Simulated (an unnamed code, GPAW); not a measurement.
**Energy-loss spectra of MoS2 (model structure) at finite momentum**

What would EELS show for MoS2 (model structure) at finite q? The cell was made here by substitution or stacking, whether or not such a phase is known. The cell is first relaxed with the unnamed code.

Main program and level: GPAW 26.7.0; DFT, PBE, plane-wave PAW (GPAW data sets), scalar-relativistic, RPA, finite momentum transfer.

### 1. The structure

The cell holds 3 atoms: 1 Mo and 2 S. Its edges and angles: a = 3.093 Å, b = 3.093 Å, c = 29.962 Å, α = 90.0°, β = 90.0°, γ = 120.0°. All Se replaced by S in a single layer of MoSe2. Vacuum lies along c. The height across the vacuum is the one that the program set for its solve, not the one typed.

### 2. Relaxation

The structure was built or cut out here, so it is relaxed before any spectrum is computed.

This step: DFT, PBE, plane-wave PAW, default files, scalar-relativistic, relaxation (unnamed code).

input.yaml reads:

```yaml
crystal:
  lattice:
    - [3.093477419, -5.8e-09, 0.0]
    - [-1.5467387045, 2.6790300338, 0.0]
    - [0.0, 0.0, 19.30763106]
  atoms:
    - { symbol: Mo, position: [0.0, 0.0, 0.5] }
    - { symbol: S, position: [0.3333333333, 0.6666666667, 0.57978623] }
    - { symbol: S, position: [0.3333333333, 0.6666666667, 0.42021377] }
  periodic: [true, true, false]
kpoints:
  mp_grid: { grid: [8, 8, 1] }
scf:
  occupations: { method: fermi_dirac, width: 0.05 }
hamiltonian:
  xc: pbe
output:
  forces: true
  stress: true
relax:
  f_tol: 0.02
  max_steps: 50
  cell: {}
```

On the command line:

```sh
$ dft run input.yaml --threads 1 --pin off --max-ram 4096MiB --backend cpu --events-out ev --progress --plain --runs-dir out
```

Numbers of over 12 decimals in the logs are rounded to 6 here.

Log:

```text
[...]
F+E_penalty+E_count = -6762.81580570 eV   max|allowed force component| = 1.792e-3 eV/Å   (the final SCF, on the basis selected at the relaxed cell)
  cell:  # Å, volume = 263.1767 Å³
    - [3.184737, -5.9574634982883835e-9, 0]
    - [-1.592368, 2.758063, 0]
    - [0, 0, 29.961932]
  atoms:
    - { symbol: Mo, position: [4.111937129797071e-18, 3.289549702545188e-17, 0.322203] }
    - { symbol: S, position: [0.333333, 0.666667, 0.374362] }
    - { symbol: S, position: [0.333333, 0.666667, 0.270044] }
[key lines of the parts left out:]
SCF converged after 7 iterations
Free energy (F): -6762.815806 eV
Fermi energy:    -5.056747 eV
P = ½ c Tr σ = -0.0072 N/m
```

Elapsed: 17 s, on 1 thread of Arm Neoverse V2, shared host; peak memory 0.4 GiB.

With the open boundary the program solves in a cell lengthened to 30.0 Å along the normal; volumes below are of that cell.

The steps of the relaxation:

```csv
step,energy less that of the first step (eV),largest force component (eV/Å),volume (Å³)
1,0.0000,1.0965,248.31
2,-0.1349,0.0431,264.25
3,-0.1352,0.0434,262.83
4,-0.1354,0.0016,263.18
5*,-0.1357,0.0018,263.18
```

Relaxation steps marked * repeat the geometry before them on a plane-wave basis chosen anew for their cell, so energy and pressure can jump there.

Forces are held to the 12 operations that the run works with; a distortion that breaks them can't arise in this run.

```csv
cell as run,before,after,change
a (Å),3.093,3.185,+3.0 %
b (Å),3.093,3.185,+3.0 %
```

The atoms that moved most (Å, along periodic axes as changes of fractional coordinates times the final cell, across vacuum about the mean position):

```csv
atom,dx,dy,dz,length
S3,0.000,0.000,-0.022,0.022
S2,0.000,0.000,0.022,0.022
```

The relaxed structure:

```xyz
3
Lattice="3.1847 0.0000 0.0000 -1.5924 2.7581 0.0000 0.0000 0.0000 29.9619" Properties=species:S:1:pos:R:3
Mo    0.0000    0.0000    9.6538
S     0.0000    1.8387   11.2166
S     0.0000    1.8387    8.0910
```

The relaxation ends with a largest force component of 0.0018 eV/Å.

### 3. Ground state

First the ground state: is it a metal or has it a gap?

This step: DFT, PBE, plane-wave PAW (GPAW data sets), scalar-relativistic, ground state (GPAW 26.7.0).

The cell differs from the one that the last finished run ended in (c 29.962 → 19.308 Å).

gs.py reads:

```python
from ase import Atoms
from ase.dft.bandgap import bandgap
from gpaw import GPAW, PW, FermiDirac

atoms = Atoms(['Mo', 'S', 'S'],
              cell=[[3.184736567706, -0.000000005973, 0.000000000000],
                    [-1.592368278680, 2.758062774981, 0.000000000000],
                    [0.000000000000, 0.000000000000, 19.307631060000]],
              scaled_positions=[[0.000000000000, 0.000000000000, 0.500000000000],
                                [0.333333333333, 0.666666666667, 0.580940990200],
                                [0.333333333333, 0.666666666667, 0.419059009800]],
              pbc=[True, True, False])
atoms.calc = GPAW(mode=PW(450), xc='PBE', kpts={'size': (8, 8, 1), 'gamma': True},
                  occupations=FermiDirac(0.05), maxiter=150, txt='gs.txt')
print('energy (eV)', atoms.get_potential_energy())
print('Fermi level (eV)', atoms.calc.get_fermi_level())
print('valence electrons', atoms.calc.get_number_of_electrons())
print('gap (eV)', bandgap(atoms.calc, output=None)[0])
print('direct gap (eV)', bandgap(atoms.calc, direct=True, output=None)[0])
atoms.calc.write('gs.gpw')
```

On the command line:

```sh
$ OMP_NUM_THREADS=1 python gs.py
```

Log:

```text
__  _  _
 | _ |_)|_||  |
 |__||  | ||/\| - 26.7.0

Versions:
  Python: 3.12.14
  ASE:    3.29.0
  Numpy:  2.5.5
  Scipy:  1.18.1
  Libxc:  7.0.0

Input parameters:
  mode=PW(ecut=450.000000),
  kpts=MonkhorstPack(size=(8, 8, 1), gamma=True),
  maxiter=150,
  occupations=Occupations(name='fermi-dirac', width=0.05, fixmagmom=False),
  xc=XC(name='PBE')

Diagonalizing LCAO Hamiltonian
Converting LCAO to pw mode

[...]
|         18 |         3.950 |     0.000 |
|         19 |         4.465 |     0.000 |

Gap: 1.816 eV
Transition (v -> c):
  (s=0, k=0, n=12, [0.00, 0.00, 0.00]) -> (s=0, k=6, n=13, [0.38, 0.38, 0.00])
Direct/indirect transitions are different
Direct gap: 1.962 eV
Transition at: (s=0, k=6, n=12, [0.38, 0.38, 0.00])
vacuum-level: 4.253  # V

--- standard output ---
energy (eV) -22.101273
Fermi level (eV) -0.820128
valence electrons 26.0
gap (eV) 1.815559
direct gap (eV) 1.962150
[key lines of the parts left out:]
Converged in 10 steps
Free energy:     -22.101273
dipole moment: (-9.458774, -8.305940, 0.000006)  # |e|*Ang
```

Numbers from this step:

* energy: -22.10 eV
* Fermi energy: -0.8201 eV
* gap on the k-mesh: 1.816 eV
* direct gap on the mesh: 1.962 eV
* electrons: 26

There is a gap, 1.82 eV on this mesh (points off the mesh can give less).

### 4. Bands for the response

At the fixed density, many empty bands are solved on the mesh of the response, since the spectrum sums over them.

This step: DFT, PBE, plane-wave PAW (GPAW data sets), scalar-relativistic, bands at fixed density (GPAW 26.7.0).

nscf.py reads:

```python
from ase.dft.bandgap import bandgap
from gpaw import GPAW, FermiDirac

calc = GPAW('gs.gpw').fixed_density(kpts={'size': (24, 24, 1), 'gamma': True}, nbands=52, convergence={'bands': 46},
                                    occupations=FermiDirac(0.001), txt='nscf.txt')
print('gap (eV)', bandgap(calc, output=None)[0])
print('direct gap (eV)', bandgap(calc, direct=True, output=None)[0])
print('top band over the Fermi level (eV)', min(calc.get_eigenvalues(kpt=k)[45] for k in range(len(calc.get_ibz_k_points()))) - calc.get_fermi_level())
calc.write('full.gpw', mode='all')
```

On the command line:

```sh
$ OMP_NUM_THREADS=1 python nscf.py
```

Log:

```text
Diagonalizing LCAO Hamiltonian
Converting LCAO to pw mode
convergence criteria:
- Maximum integral of absolute [eigenst]ate change: 4e-08 eV^2 / valence electron
maximum number of iterations: 150

SCF iterations
|iter     |      energy | eigst |  dens |
|iter:   1||             | +3.40 |       |
|iter:   2||             | +2.07 |       |
|iter:   3||             | +1.19 |       |
[...]
|iter:  15||             | -6.74 |       |
|iter:  16||             | -7.13 |       |
|iter:  17||             | -7.53c|       |
SCF steps: 17
  __  _  _
 | _ |_)|_||  |
 |__||  | ||/\| - 26.7.0

Versions:
  Python: 3.12.14
  ASE:    3.29.0
  Numpy:  2.5.5
  Scipy:  1.18.1
  Libxc:  7.0.0

Input parameters:
  mode=PW(ecut=450.000000),
  convergence={'bands': 46},
  gpts=array([16, 16, 96]),
  kpts=MonkhorstPack(size=(24, 24, 1), gamma=True),
  maxiter=150,
  nbands=52,
  occupations=Occupations(name='fermi-dirac', width=0.001, fixmagmom=False),
  parallel={},
  xc=XC(name='PBE')

--- standard output ---
gap (eV) 1.638969
direct gap (eV) 1.658306
top band over the Fermi level (eV) 17.586185
```

This step gave:

```
gap on the k-mesh      : 1.639 eV
direct gap on the mesh : 1.658 eV
```

### 5. Loss at finite momentum

At finite momentum transfer the loss function −Im 1/ε shows plasmons and single-particle transitions.

This step: DFT, PBE, plane-wave PAW (GPAW data sets), scalar-relativistic, RPA, finite momentum transfer (GPAW 26.7.0).

eels.py reads:

```python
import numpy as np
from gpaw.response.df import DielectricFunction

df = DielectricFunction('full.gpw', frequencies={'type': 'nonlinear', 'domega0': 0.03, 'omega2': 8},
                        ecut=50,
                        eta=0.1,
                        nbands=46,
                        truncation='2D',
                        txt='df.txt')
for i, q_c in enumerate([[0.0000000000, 0.0416666667, 0.0000000000], [0.0000000000, 0.0833333333, 0.0000000000], [0.0000000000, 0.2083333333, 0.0000000000], [0.0000000000, 0.3333333333, 0.0000000000], [0.0000000000, 0.5000000000, 0.0000000000]]):
    df.get_eels_spectrum(xc='RPA', q_c=np.array(q_c), filename=f'eels_{i}.csv')
```

On the command line:

```sh
$ OMP_NUM_THREADS=1 python eels.py
```

Log:

```text
Using integrator: PointIntegrator
NonLinearFrequencyDescriptor(from 0.000 to 85.358 eV, 526 points)
Nonperiodic BCs:  [False False  True]
Using integrator: PointIntegrator
NonLinearFrequencyDescriptor(from 0.000 to 85.358 eV, 526 points)
Nonperiodic BCs:  [False False  True]

Calculating chi0 body with:
    Ground state adapter containing:
    Number of spins: 1
    Number of kpoints: 576
    Number of irreducible kpoints: 61
    Number of completely occupied states: 13
    Number of partially occupied states: 13

    Linear response parametrization:
    q_c: [0.0, 0.0416666667, 0.0]
    Number of frequency points: 526
    Planewave cutoff: 50.0
    Number of bands: 46
    Number of planewaves: 125
    Broadening (eta): 0.1

Integrating chi0 body.

Symmetries of q_c:
    Direct symmetries (Uq -> q): 4
    Indirect symmetries (TUq -> q): 0
In total 4 allowed symmetries.

300 groups of equivalent kpoints. 47.916667% reduction.

Integral kind: spectral function
```

Numbers from this step:

```
centre of weight of the strongest loss peak in the window : 7.550 eV
```

The loss function −Im 1/ε(q,E) has structure finer than the step of the table below, so its rows give means over 1 eV, whole bins alone (the curve runs from 0 to 17.5 eV). Peaks (eV: height): q = 0.09 Å⁻¹ 7.8: 1.84, 12.3: 1.41; q = 0.19 Å⁻¹ 8.1: 0.906, 16.0: 1.16; q = 0.47 Å⁻¹ 8.5: 0.408, 16.4: 0.560; q = 0.76 Å⁻¹ 8.6: 0.248, 16.2: 0.300; q = 1.14 Å⁻¹ 6.3: 0.0849, 9.3: 0.210, 17.3: 0.197.

The momentum lies along (0.00, 1.00, 0.00); shown as far as the bands summed reach, 17 eV; for a sheet the height is as the program scales it. Table of loss function −Im 1/ε(q,E) by energy loss; means over each step:

```csv
energy loss (eV),q = 0.09 Å⁻¹,q = 0.19 Å⁻¹,q = 0.47 Å⁻¹,q = 0.76 Å⁻¹,q = 1.14 Å⁻¹
1,0.00641,0.00259,0.00104,7.3e-4,4.5e-4
2,0.0530,0.0216,0.00958,0.00727,0.00289
3,0.200,0.0803,0.0353,0.0247,0.0167
4,0.364,0.140,0.0560,0.0401,0.0249
5,0.596,0.222,0.0747,0.0462,0.0319
6,0.727,0.273,0.101,0.0720,0.0592
7,1.25,0.468,0.151,0.0875,0.0637
8,1.40,0.768,0.259,0.141,0.0797
9,0.719,0.508,0.325,0.240,0.142
10,0.683,0.401,0.170,0.140,0.107
11,0.998,0.479,0.189,0.120,0.0952
12,1.24,0.649,0.224,0.141,0.0909
13,1.27,0.845,0.280,0.156,0.114
14,1.20,0.937,0.350,0.192,0.123
15,1.05,1.02,0.394,0.216,0.129
16,0.809,1.05,0.494,0.271,0.149
```

### 6. Results

```yaml
centre_of_weight_of_the_strongest_loss_peak_in_the_window: 7.55 eV
```

In words: At q = 0.09 Å⁻¹ the loss function has distinct maxima near 7.1 eV, 7.9 eV, 11.6 eV and 12.3 eV. Heights and fine structure depend on the k-mesh and the broadening typed. The window ends at 17 eV, and stronger loss can lie above it. Excitons are missing, and the PBE gap shifts the onset of loss. Besides steps told in other documents, this task had 1 step that the program refused or didn't finish; those not told in a step above aren't shown.

[Machine, clock and banner lines and Python warnings are left out of the logs.]

[Logs are printed without paths, hosts, clocks, repeated set-up lines and the standing remarks that a program may print on its own settings, such as how far it seeks lower states.]

[Hosts, paths, dates, database ids (printed as entryN), source tags and the programs' standing remarks are cut or masked in the printed files.]
